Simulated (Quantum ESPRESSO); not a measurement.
**MnPd: magnetocrystalline anisotropy**

Which axis do the moments of MnPd prefer, and by how much?

Main program and level: Quantum ESPRESSO 7.5; PBE; plane waves with PseudoDojo 0.4.1 SR PBE standard potentials, then spin–orbit coupling on the fully relativistic files of the same set.

This is a report of a sequence of runs, with most program output left out.

In doubt: a PseudoDojo file used here is known to give poor structures and forces, which bears on pressures, cells, forces and phonons.

## Step 1: The structure

It takes space group P4/mmm (No. 123, tetragonal). The conventional cell has a = 2.877 Å, b = 2.877 Å, c = 3.585 Å, α = 90.00°, β = 90.00°, γ = 90.00°. Nearest to Mn lie 8 Pd at 2.71 Å and 4 Mn at 2.88 Å. Nearest to Pd lie 8 Mn at 2.71 Å and 4 Pd at 2.88 Å. Farther neighbours are not listed.

The cell comes from the Crystallography Open Database.

The settings of this session are cheaper than careful work needs (see the inputs), so it shows what such settings give, not the properties of the crystal.

## Step 2: Collinear run on scalar-relativistic files

pw.in reads:

```
&CONTROL
  calculation = 'scf'
  prefix = 'pwscf'
  outdir = './tmp'
  pseudo_dir = './pseudo'
  disk_io = 'low'
/
&SYSTEM
  ibrav = 0
  celldm(1) = 8
  nat = 2
  ntyp = 2
  ecutwfc = 72
  nbnd = 25
  occupations = 'smearing'
  smearing = 'fd'
  degauss = 0.00367493
  nspin = 2
  starting_magnetization(1) = 0.2333
  starting_magnetization(2) = 0
/
&ELECTRONS
  conv_thr = 4d-11
  electron_maxstep = 150
  mixing_beta = 0.3
  diago_david_ndim = 4
/
ATOMIC_SPECIES
Mn     54.9380 Mn.upf
Pd    106.4200 Pd.upf
CELL_PARAMETERS alat
   0.6795927575685    0.0000000000000    0.0000000000000
   0.0000000000000    0.6795927575685    0.0000000000000
   0.0000000000000    0.0000000000000    0.8468335195979
ATOMIC_POSITIONS crystal
Mn      0.0000000000    0.0000000000    0.0000000000
Pd      0.5000000000    0.5000000000    0.5000000000
K_POINTS automatic
4 4 4 0 0 0
```

Launch:

```bash
$ OMP_NUM_THREADS=1 mpirun -n 2 pw.x -nk 2 -in pw.in > pw.out
```

Wall time 16 s (2 MPI ranks of Arm Neoverse V2, shared host); peak memory 0.15 GiB.

Spin moment in the atom's sphere by atom:

| atom | spin moment in the atom's sphere (μB) |
| --- | --- |
| Mn1 | 3.95 |
| Pd2 | 0.38 |

Read from the output:

```yaml
smearing_term_ts: 0.01107 eV
magnetization: 4.451 μB
absolute_magnetization: 4.525 μB
final_state: ferromagnetic
```

## Step 3: One pass along [001] on 2×2×2

Each pass runs in a folder of its own that holds a copy of a collinear save from that input. The collinear spin density is turned to the axis, and its potential is diagonalised once with spin–orbit coupling on fully relativistic PseudoDojo files; the sums over occupied states, with the smearing term, are then compared.

pass.in reads:

```
&CONTROL
  calculation = 'nscf'
  prefix = 'pwscf'
  outdir = './tmp'
  pseudo_dir = './pseudo_fr'
  disk_io = 'nowf'
/
&SYSTEM
  ibrav = 0
  celldm(1) = 8
  nat = 2
  ntyp = 2
  ecutwfc = 72
  nbnd = 48
  occupations = 'smearing'
  smearing = 'fd'
  degauss = 0.00367493
  noncolin = .true.
  lspinorb = .true.
  lforcet = .true.
  starting_magnetization(1) = 0.2333
  angle1(1) = 0
  angle2(1) = 0
  starting_magnetization(2) = 0
  angle1(2) = 0
  angle2(2) = 0
/
&ELECTRONS
  conv_thr = 4d-11
  electron_maxstep = 150
  mixing_beta = 0.3
  diago_david_ndim = 4
  startingpot = 'file'
  startingwfc = 'random'
  diago_thr_init = 1d-09
  diago_full_acc = .true.
/
ATOMIC_SPECIES
Mn     54.9380 Mn.upf
Pd    106.4200 Pd.upf
CELL_PARAMETERS alat
   0.6795927575685    0.0000000000000    0.0000000000000
   0.0000000000000    0.6795927575685    0.0000000000000
   0.0000000000000    0.0000000000000    0.8468335195979
ATOMIC_POSITIONS crystal
Mn      0.0000000000    0.0000000000    0.0000000000
Pd      0.5000000000    0.5000000000    0.5000000000
K_POINTS automatic
2 2 2 0 0 0
```

Launch:

```bash
$ OMP_NUM_THREADS=1 mpirun -n 2 pw.x -in pass.in > pass.out
```

Wall time 5.6 s (2 MPI ranks); peak memory 0.13 GiB; 11 s of CPU time.

## Step 4: One pass along [100] on 2×2×2

Edit pass.in of step 3 so:

```diff
@@ -21,6 +21,6 @@
   starting_magnetization(1) = 0.2333
-  angle1(1) = 0
+  angle1(1) = 90
   angle2(1) = 0
   starting_magnetization(2) = 0
-  angle1(2) = 0
+  angle1(2) = 90
   angle2(2) = 0
```

Run time: 7.3 s. Hardware: 2 MPI ranks; peak memory 0.13 GiB.

## Step 5: One pass along [001] on 4×4×4

Edit pass.in of step 4 so:

```diff
@@ -21,6 +21,6 @@
   starting_magnetization(1) = 0.2333
-  angle1(1) = 90
+  angle1(1) = 0
   angle2(1) = 0
   starting_magnetization(2) = 0
-  angle1(2) = 90
+  angle1(2) = 0
   angle2(2) = 0
@@ -48,2 +48,2 @@
 K_POINTS automatic
-2 2 2 0 0 0
+4 4 4 0 0 0
```

Launch:

```bash
$ OMP_NUM_THREADS=1 mpirun -n 2 pw.x -nk 2 -in pass.in > pass.out
```

Wall time 14 s (2 MPI ranks); peak memory 0.17 GiB; 27 s of CPU time.

## Step 6: One pass along [100] on 4×4×4

Edit pass.in of step 5 so:

```diff
@@ -21,6 +21,6 @@
   starting_magnetization(1) = 0.2333
-  angle1(1) = 0
+  angle1(1) = 90
   angle2(1) = 0
   starting_magnetization(2) = 0
-  angle1(2) = 0
+  angle1(2) = 90
   angle2(2) = 0
```

The job ended after 21 s (2 MPI ranks; peak memory 0.17 GiB).

## Step 7: One pass along [001] on 6×6×6

Edit pass.in of step 6 so:

```diff
@@ -21,6 +21,6 @@
   starting_magnetization(1) = 0.2333
-  angle1(1) = 90
+  angle1(1) = 0
   angle2(1) = 0
   starting_magnetization(2) = 0
-  angle1(2) = 90
+  angle1(2) = 0
   angle2(2) = 0
@@ -48,2 +48,2 @@
 K_POINTS automatic
-4 4 4 0 0 0
+6 6 6 0 0 0
```

Elapsed: 29 s, on 2 MPI ranks; peak memory 0.17 GiB; 58 s of CPU time.

## Step 8: One pass along [100] on 6×6×6

Edit pass.in of step 7 so:

```diff
@@ -21,6 +21,6 @@
   starting_magnetization(1) = 0.2333
-  angle1(1) = 0
+  angle1(1) = 90
   angle2(1) = 0
   starting_magnetization(2) = 0
-  angle1(2) = 0
+  angle1(2) = 90
   angle2(2) = 0
```

The job ended after 46 s (2 MPI ranks; peak memory 0.17 GiB; 91 s of CPU time).

## Step 9: The smearing term

The sum of energies times occupations is what pw.x prints as eband (for fewer than 100 k points). With Fermi–Dirac smearing the quantity to compare holds −TS as well, computed here from the energies and weights in the run's XML file (meV a cell, from the first axis, mesh 6×6×6):

| axis | plain sum | −TS | free energy |
| --- | --- | --- | --- |
| [001] | 0.0000 | 0.0000 | 0.0000 |
| [100] | 0.0378 | 0.0248 | 0.0625 |

## Step 10: Anisotropy

A pass yields neither state nor moment: for the force theorem these columns are the collinear run's. Anisotropy, by row:

| way | mesh | axis | state | energy less the first axis' (meV a primitive cell) | largest spin moment (μB) | CPU time (s) |
| --- | --- | --- | --- | --- | --- | --- |
| force theorem | 2x2x2 | [001] | ferromagnetic | 0 | 3.954 | 11.12 |
| force theorem | 2x2x2 | [100] | ferromagnetic | 2.592 | 3.954 | 14.39 |
| force theorem | 4x4x4 | [001] | ferromagnetic | 0 | 3.954 | 27.32 |
| force theorem | 4x4x4 | [100] | ferromagnetic | 0.6292 | 3.954 | 41.33 |
| force theorem | 6x6x6 | [001] | ferromagnetic | 0 | 3.954 | 57.78 |
| force theorem | 6x6x6 | [100] | ferromagnetic | 0.06254 | 3.954 | 90.91 |

## Step 11: Outcome

| Quantity | Value |
| --- | --- |
| state | ferromagnetic |
| largest spin moment | 3.95 μB |
| easy axis of those tried, on this mesh | not resolved |
| energy along [100] less [001] (force theorem) | 0.0625 meV a primitive cell, 0.34 MJ/m³ |

What this shows: On 6×6×6, leaving out the smearing term would shift a difference by 0.025 meV, against 0.063 meV for the largest. Differences this small usually change with the mesh, so the easy axis is taken as not resolved. By the force theorem the difference for the second axis goes 2.6 meV on 2×2×2, 0.63 meV on 4×4×4 and 0.063 meV on 6×6×6, so it has not settled with the mesh. Shape anisotropy is not included. The moments were started parallel in the primitive cell; if the crystal orders otherwise, its anisotropy is another. The cutoff lies under the 96 Ry that these files are usually run at.

[Logs and program files are shortened in this print: banners, set-up blocks, solver, clock and traceback lines can be left out without a mark of their own.]

[Logs are printed without paths, hosts, clocks, repeated set-up lines and the standing remarks that a program may print on its own settings, such as how far it seeks lower states.]

[Hosts, paths, dates, database ids (printed as entryN), source tags and the programs' standing remarks are cut or masked in the printed files.]

[Where a cell is said to come from a database of computed structures, the database is the Materials Project.]
